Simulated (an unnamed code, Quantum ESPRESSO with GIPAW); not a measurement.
# MgF2: NMR parameters from first principles

The task is to compute the NMR parameters of MgF2 site by site.

Calculated with Quantum ESPRESSO with GIPAW 8.0dev (patched build); DFT, PBEsol, plane-wave PAW (pslibrary 1.0.0 recipes), scalar-relativistic, GIPAW; a patched development version of the program.

## 1. The starting structure

It takes space group Imma (No. 74, orthorhombic). Conventional cell: a = 3.916 Å, b = 6.597 Å, c = 8.576 Å, α = 90.00°, β = 90.00°, γ = 90.00°. Nearest to Mg lie 5 F at 1.89 to 2.01 Å. Nearest to F lie 2 Mg at 1.89 Å. Nearest to F lie 3 Mg at 2.01 Å. Farther neighbours and most contacts between anions are not listed.

Structure file:

```cif
data_structure
_symmetry_space_group_name_H-M 'P 1'
_symmetry_Int_Tables_number 1
_cell_length_a 5.7536
_cell_length_b 5.7536
_cell_length_c 5.7536
_cell_angle_alpha 140.206
_cell_angle_beta 110.035
_cell_angle_gamma 83.630
_cell_volume 110.79
loop_
_atom_site_label
_atom_site_type_symbol
_atom_site_fract_x
_atom_site_fract_y
_atom_site_fract_z
_atom_site_occupancy
Mg1 Mg 0.14318 0.39318 0.75000 1
Mg2 Mg 0.85682 0.60682 0.25000 1
F3 F 0.00000 0.50000 0.50000 1
F4 F 0.90892 0.15892 0.75000 1
F5 F 0.50000 0.50000 0.00000 1
F6 F 0.09108 0.84108 0.25000 1
```

The cell is a computed entry of the Materials Project; it need not be the form that is stable at ambient conditions.

This structure had its atoms relaxed beforehand (DFT, PBEsol, plane-wave PAW, default files (PAW set soft_2), scalar-relativistic, the unnamed code), starting from the database entry, since shieldings follow bond lengths closely.

## 2. Self-consistent run

The shielding is a linear response of the occupied states, which this run provides. It is converged far beyond what an energy needs, since the response uses the wavefunctions themselves. No empty states are asked for: the response is solved without them. The mesh has a spacing of 0.38 Å⁻¹ at most. The PAW files were made with ld1.x from the pslibrary 1.0.0 recipes, with GIPAW reconstruction switched on (the recipe of F slightly mended, as the packaged one fails to give a sound file).

Input file run_scf.py:

```python
from ase import Atoms
from ase.calculators.espresso import Espresso, EspressoProfile

atoms = Atoms(
    ['Mg', 'Mg', 'F', 'F', 'F', 'F'],
    cell=[
        [-1.95810600, 3.29870800, 4.28816500],
        [1.95810600, -3.29870800, 4.28816500],
        [1.95810600, 3.29870800, -4.28816500],
    ],
    scaled_positions=[
        [0.14317623, 0.39317623, 0.75000000],
        [0.85682377, 0.60682377, 0.25000000],
        [0.00000000, 0.50000000, 0.50000000],
        [0.90892307, 0.15892307, 0.75000000],
        [0.50000000, 0.50000000, -0.00000000],
        [0.09107693, 0.84107693, 0.25000000],
    ],
    pbc=True,
)
atoms.calc = Espresso(
    profile=EspressoProfile(command='mpirun -np 4 pw.x -nk 4', pseudo_dir='./'),
    pseudopotentials={
        'Mg': 'Mg.pbesol-spnl-kjpaw_psl.1.0.0-gipaw.UPF',
        'F': 'F.pbesol-n-kjpaw_psl.1.0.0-gipaw.UPF',
    },
    input_data={
        'control': {'calculation': 'scf', 'prefix': 'x', 'outdir': './tmp/'},
        'system': {'ecutwfc': 65, 'ecutrho': 390, 'nbnd': 24},
        'electrons': {'conv_thr': 1.0e-10, 'mixing_beta': 0.7, 'electron_maxstep': 100},
    },
    kpts=(5, 5, 5),
    koffset=(0, 0, 0),
)
print('energy', atoms.get_potential_energy(), 'eV')
```

ASE writes espresso.pwi from it and starts pw.x, whose log goes to espresso.pwo.

Input file espresso.pwi:

```
&CONTROL
   calculation      = 'scf'
   outdir           = './tmp/'
   prefix           = 'x'
   pseudo_dir       = './'
/
&SYSTEM
   nbnd             = 24
   ecutwfc          = 65
   ecutrho          = 390
   ntyp             = 2
   nat              = 6
   ibrav            = 0
/
&ELECTRONS
   electron_maxstep = 100
   conv_thr         = 1e-10
   mixing_beta      = 0.7
/
&IONS
/
&CELL
/
&FCP
/
&RISM
/
ATOMIC_SPECIES
Mg 24.305 Mg.pbesol-spnl-kjpaw_psl.1.0.0-gipaw.UPF
F 18.998403163 F.pbesol-n-kjpaw_psl.1.0.0-gipaw.UPF

K_POINTS automatic
5 5 5  0 0 0

CELL_PARAMETERS angstrom
-1.95810600000000 3.29870800000000 4.28816500000000
1.95810600000000 -3.29870800000000 4.28816500000000
1.95810600000000 3.29870800000000 -4.28816500000000

ATOMIC_POSITIONS angstrom
Mg 1.9581060000 1.6493540000 -0.9161559034  
Mg 0.0000000000 1.6493540000 5.2043209034  
F 1.9581060000 0.0000000000 0.0000000000  
F 0.0000000000 4.9480620000 1.3629766929  
F 0.0000000000 0.0000000000 4.2881650000  
F 1.9581060000 -1.6493540000 2.9251883071
```

Run with:

```
$ python run_scf.py
```

The program printed:

```text
Warning: card &CELL ignored
Warning: card &FCP ignored
Warning: card &RISM ignored

     using ibrav=0 with symmetry is DISCOURAGED, use correct ibrav instead

     bravais-lattice index     =            0
     lattice parameter (alat)  =      10.8727  a.u.
     unit-cell volume          =     747.6669 (a.u.)^3
     number of atoms/cell      =            6
     number of atomic types    =            2
     number of electrons       =        48.00
     number of Kohn-Sham states=           24
     kinetic-energy cutoff     =      65.0000  Ry
     charge density cutoff     =     390.0000  Ry
     scf convergence threshold =      1.0E-10
     mixing beta               =       0.7000
     number of iterations used =            8  plain     mixing
     Exchange-correlation= SLA-PW-PSX-PSC
                           (   1   4  10   8   0   0   0)
[...]
Mg               10.00    24.30500     Mg( 1.00)
     F                 7.00    18.99840     F ( 1.00)

      8 Sym. Ops., with inversion, found ( 4 have fractional translation)
[...]
number of k points=    27
[...]
Dense  grid:    97271 G-vectors     FFT dimensions: (  72,  72,  72)

     Smooth grid:    52905 G-vectors     FFT dimensions: (  60,  60,  60)

     Check: negative core charge=   -0.000012

     Initial potential from superposition of free atoms

     starting charge      47.9982, renormalised to      48.0000
     Starting wfcs are   26 randomized atomic wfcs

     Self-consistent Calculation

     iteration #  1     ecut=    65.00 Ry     beta= 0.70
     Davidson diagonalization with overlap
     ethr =  1.00E-02,  avg # of iterations =  2.0

     total energy              =    -516.56302176 Ry
     estimated scf accuracy    <       0.86318691 Ry

     iteration #  2     ecut=    65.00 Ry     beta= 0.70
     Davidson diagonalization with overlap
     ethr =  1.80E-03,  avg # of iterations =  4.0

     total energy              =    -516.82139410 Ry
     estimated scf accuracy    <       0.84859449 Ry

     iteration #  3     ecut=    65.00 Ry     beta= 0.70
     Davidson diagonalization with overlap
     ethr =  1.77E-03,  avg # of iterations =  2.0

     total energy              =    -516.97725638 Ry
     estimated scf accuracy    <       0.00539644 Ry

[...]
total energy              =    -516.98180301 Ry
[...]
iteration # 10     ecut=    65.00 Ry     beta= 0.70
     Davidson diagonalization with overlap
     ethr =  1.01E-11,  avg # of iterations =  4.9

     total energy              =    -516.98180301 Ry
     estimated scf accuracy    <          1.0E-09 Ry

     iteration # 11     ecut=    65.00 Ry     beta= 0.70
     Davidson diagonalization with overlap
     ethr =  2.16E-12,  avg # of iterations =  2.1

     End of self-consistent calculation
     [one-electron energies left out]

!    total energy              =    -516.98180301 Ry
     total all-electron energy =     -1597.262604 Ry
     estimated scf accuracy    <          3.4E-11 Ry

     The total energy is the sum of the following terms:
     one-electron contribution =    -460.41269114 Ry
     hartree contribution      =     240.34944207 Ry
     xc contribution           =     -72.73805870 Ry
     ewald contribution        =    -152.61216061 Ry
     one-center paw contrib.   =     -71.56833463 Ry

     convergence has been achieved in  11 iterations
[...]
JOB DONE.
```

Wall time 36 s (4 MPI ranks of Arm Neoverse V1, shared host); peak memory 0.65 GiB.

It converged in 11 cycles to an estimated accuracy of 3e-11 Ry, on 27 irreducible k-points.

## 3. GIPAW: job nmr

A uniform field breaks periodicity, so gipaw.x applies it as a wave of small q and takes the limit. It solves for the first-order states, builds the induced current and gets the field at each nucleus by Biot–Savart; the PAW spheres add what the smooth waves miss near the nuclei. pawproj makes the reconstruction use the PAW data sets' own projectors.

Input file nmr.in:

```
&inputgipaw
  job = 'nmr'
  prefix = 'x'
  tmp_dir = './tmp/'
  restart_mode = 'from_scratch'
  verbosity = 'low'
  q_gipaw = 0.01
  spline_ps = .true.
  conv_threshold = 1.0d-11
  use_nmr_macroscopic_shape = .false.
  pawproj(1) = .true.
  pawproj(2) = .true.
/
```

Run with:

```
$ mpirun -np 4 gipaw.x -in nmr.in > nmr.out
```

The program printed:

```text
[banner, memory and clock lines left out]
[a note of our patched build left out]

     Parallelizing q-star over 1 images

     IMPORTANT: XC functional enforced from input :
     Exchange-correlation= PBESOL
                           (   1   4  10   8   0   0   0)
     Any further DFT definition will be discarded
     Please, verify this is what you really want

     Check: negative core charge=   -0.000012
[...]
alpha_pv=    140.8738 eV

     spline_ps is .false., expect some extrapolation errors

     q-space interpolation up to    78.00 Rydberg

     GIPAW job: nmr
     NMR macroscopic correction: no
[...]
Computing the magnetic susceptibility     isolve=0    ethr=  0.1000E-10
     Starting from scratch
     k-point #    1 of    27      pool #  1    cpu time:       0.6
[...]
End of magnetic susceptibility calculation

     f-sum rule (1st term):
           -35.2747         -0.0000         -0.0000
             0.0000        -35.2745         -0.0000
            -0.0000         -0.0000        -35.2804

     f-sum rule (2nd term):
            -1.7048          0.0000         -0.0000
            -0.0000         -1.7050         -0.0000
            -0.0000          0.0000         -1.6990

     f-sum rule (should be   -36.9757):
           -36.9795         -0.0000         -0.0000
             0.0000        -36.9795         -0.0000
            -0.0000         -0.0000        -36.9795

[... susceptibilities left out ...]
     Contributions to the NMR chemical shifts: -------------------------------

     Macroscopic shape contribution in ppm:                    0.00
             0.0000          0.0000          0.0000
             0.0000          0.0000          0.0000
             0.0000          0.0000          0.0000

     Core contribution in ppm:

     Atom  1  Mg  pos: (  0.340327  0.286664 -0.159232)  core sigma:         412.20
     Atom  2  Mg  pos: (  0.000000  0.286664  0.904532)  core sigma:         412.20
     Atom  3  F   pos: (  0.340327  0.000000  0.000000)  core sigma:         305.83
     Atom  4  F   pos: (  0.000000  0.859993  0.236891)  core sigma:         305.83
     Atom  5  F   pos: (  0.000000  0.000000  0.745300)  core sigma:         305.83
     Atom  6  F   pos: (  0.340327 -0.286664  0.508409)  core sigma:         305.83

     Bare contribution in ppm:

     Atom  1  Mg  pos: (  0.340327  0.286664 -0.159232)  bare sigma:          98.78
[...]
Atom  2  Mg  pos: (  0.000000  0.286664  0.904532)  bare sigma:          98.78
[...]
Atom  3  F   pos: (  0.340327  0.000000  0.000000)  bare sigma:         112.15
[...]
Atom  4  F   pos: (  0.000000  0.859993  0.236891)  bare sigma:         106.11
[...]
Atom  5  F   pos: (  0.000000  0.000000  0.745300)  bare sigma:         112.15
[...]
Atom  6  F   pos: (  0.340327 -0.286664  0.508409)  bare sigma:         106.11
[...]
Diamagnetic contribution in ppm:

     Atom  1  Mg  pos: (  0.340327  0.286664 -0.159232)  dia sigma:         168.96
[...]
Atom  2  Mg  pos: (  0.000000  0.286664  0.904532)  dia sigma:         168.96
[...]
Atom  3  F   pos: (  0.340327  0.000000  0.000000)  dia sigma:          43.49
[...]
Atom  4  F   pos: (  0.000000  0.859993  0.236891)  dia sigma:          43.45
[...]
Atom  5  F   pos: (  0.000000  0.000000  0.745300)  dia sigma:          43.49
[...]
Atom  6  F   pos: (  0.340327 -0.286664  0.508409)  dia sigma:          43.45
[...]
Paramagnetic contribution in ppm:

     Atom  1  Mg  pos: (  0.340327  0.286664 -0.159232)  para sigma:         248.83
[...]
Atom  2  Mg  pos: (  0.000000  0.286664  0.904532)  para sigma:         248.83
[...]
Atom  3  F   pos: (  0.340327  0.000000  0.000000)  para sigma:         242.58
[...]
Atom  4  F   pos: (  0.000000  0.859993  0.236891)  para sigma:         214.32
[...]
Atom  5  F   pos: (  0.000000  0.000000  0.745300)  para sigma:         242.58
[...]
Atom  6  F   pos: (  0.340327 -0.286664  0.508409)  para sigma:         214.32
[...]
Paramagnetic US occ-occ contribution in ppm:

     Atom  1  Mg  pos: (  0.340327  0.286664 -0.159232)  para_oo sigma:          -2.17
[...]
Atom  2  Mg  pos: (  0.000000  0.286664  0.904532)  para_oo sigma:          -2.17
[...]
Atom  3  F   pos: (  0.340327  0.000000  0.000000)  para_oo sigma:          -2.82
[...]
Atom  4  F   pos: (  0.000000  0.859993  0.236891)  para_oo sigma:          -2.68
[...]
Atom  5  F   pos: (  0.000000  0.000000  0.745300)  para_oo sigma:          -2.82
[...]
Atom  6  F   pos: (  0.340327 -0.286664  0.508409)  para_oo sigma:          -2.68
[...]
Paramagnetic US L_R Q_R contribution in ppm:

     Atom  1  Mg  pos: (  0.340327  0.286664 -0.159232)  para_lq sigma:        -366.71
[...]
Atom  2  Mg  pos: (  0.000000  0.286664  0.904532)  para_lq sigma:        -366.71
[...]
Atom  3  F   pos: (  0.340327  0.000000  0.000000)  para_lq sigma:        -302.99
[...]
Atom  4  F   pos: (  0.000000  0.859993  0.236891)  para_lq sigma:        -302.14
[...]
Atom  5  F   pos: (  0.000000  0.000000  0.745300)  para_lq sigma:        -302.99
[...]
Atom  6  F   pos: (  0.340327 -0.286664  0.508409)  para_lq sigma:        -302.14
[...]
Total NMR chemical shifts in ppm: ---------------------------------------
     (adopting the Simpson convention for anisotropy and asymmetry)-----------

     Atom  1  Mg  pos: (  0.340327  0.286664 -0.159232)  Total sigma:         559.88
           544.4505          0.0000         -0.0000
            -0.0000        578.8570         -0.0000
            -0.0000         -0.0000        556.3274

     Mg      1    anisotropy:     28.47    eta:    0.6258
[...]
Atom  2  Mg  pos: (  0.000000  0.286664  0.904532)  Total sigma:         559.88
[... its tensor is left out ...]
     Atom  3  F   pos: (  0.340327  0.000000  0.000000)  Total sigma:         398.23
           377.1995         -0.0000          0.0000
            -0.0000        424.1537        -32.9291
             0.0000        -33.1926        393.3513

     F       3    anisotropy:     70.48    eta:    0.1047
[...]
Atom  4  F   pos: (  0.000000  0.859993  0.236891)  Total sigma:         364.89
           391.9513          0.0000          0.0000
             0.0000        337.4008          0.0000
             0.0000          0.0000        365.3328

     F       4    anisotropy:    -41.24    eta:    0.9681
[...]
Atom  5  F   pos: (  0.000000  0.000000  0.745300)  Total sigma:         398.23
[... its tensor is left out ...]
     Atom  6  F   pos: (  0.340327 -0.286664  0.508409)  Total sigma:         364.89
[... its tensor is left out ...]
```

It took 14 min on 4 MPI ranks; peak memory 0.52 GiB; 55 min of CPU time.

The f-sum rule is met to 0.0038 of 37.0 (0.01 %). Converged shieldings require that this miss be small, but a small miss does not prove them.

From the symmetric part of each tensor, with principal values σ11 ≤ σ22 ≤ σ33: σ_iso is their mean, the span is σ33 − σ11 and the skew 3(σ_iso − σ22)/span. (gipaw.x prints an anisotropy in another convention.)

| site | atom no. | atoms in cell | σ_iso (ppm) | span (ppm) | skew |
| --- | --- | --- | --- | --- | --- |
| Mg | 1 | 2 | 559.9 | 34.4 | 0.31 |
| F(1) | 3 | 2 | 398.2 | 72.9 | 0.87 |
| F(2) | 4 | 2 | 364.9 | 54.6 | -0.02 |

The macroscopic shape term is switched off. For a spherical sample the valence susceptibility of this run would add about 5 ppm to every site, a rough estimate, since the susceptibility converges slowly and lacks part of the PAW terms. Differences within the crystal don't depend on it, but shieldings of different compounds can't be compared to better than a few ppm without it.

In this run the largest span is that of F(1) (site symmetry 2/m), with principal values 372.3, 377.2 and 445.2 ppm.

How the isotropic values are made up (ppm). The core part is that of the free atom's core; bare is the current of the smooth valence states; the last two are what the PAW spheres add to the diamagnetic and the paramagnetic current:

| site | core | bare | reconstruction, dia | reconstruction, para |
| --- | --- | --- | --- | --- |
| Mg | 412.2 | 98.8 | 169.0 | -120.1 |
| F(1) | 305.8 | 112.1 | 43.5 | -63.2 |
| F(2) | 305.8 | 106.1 | 43.5 | -90.5 |

(Continued in part 2 of 2.)

[Banner, clock, file and message-heading lines were taken out of the pw.x and gipaw.x logs.]

[Logs are printed without paths, hosts, clocks, repeated set-up lines and the standing remarks that a program may print on its own settings, such as how far it seeks lower states.]

[Hosts, paths, dates, database ids (printed as entryN), source tags and the programs' standing remarks are cut or masked in the printed files.]

[Where no reference line passes its bar on scatter, no shift is given, so a measured shift of this compound may stand uncompared.]
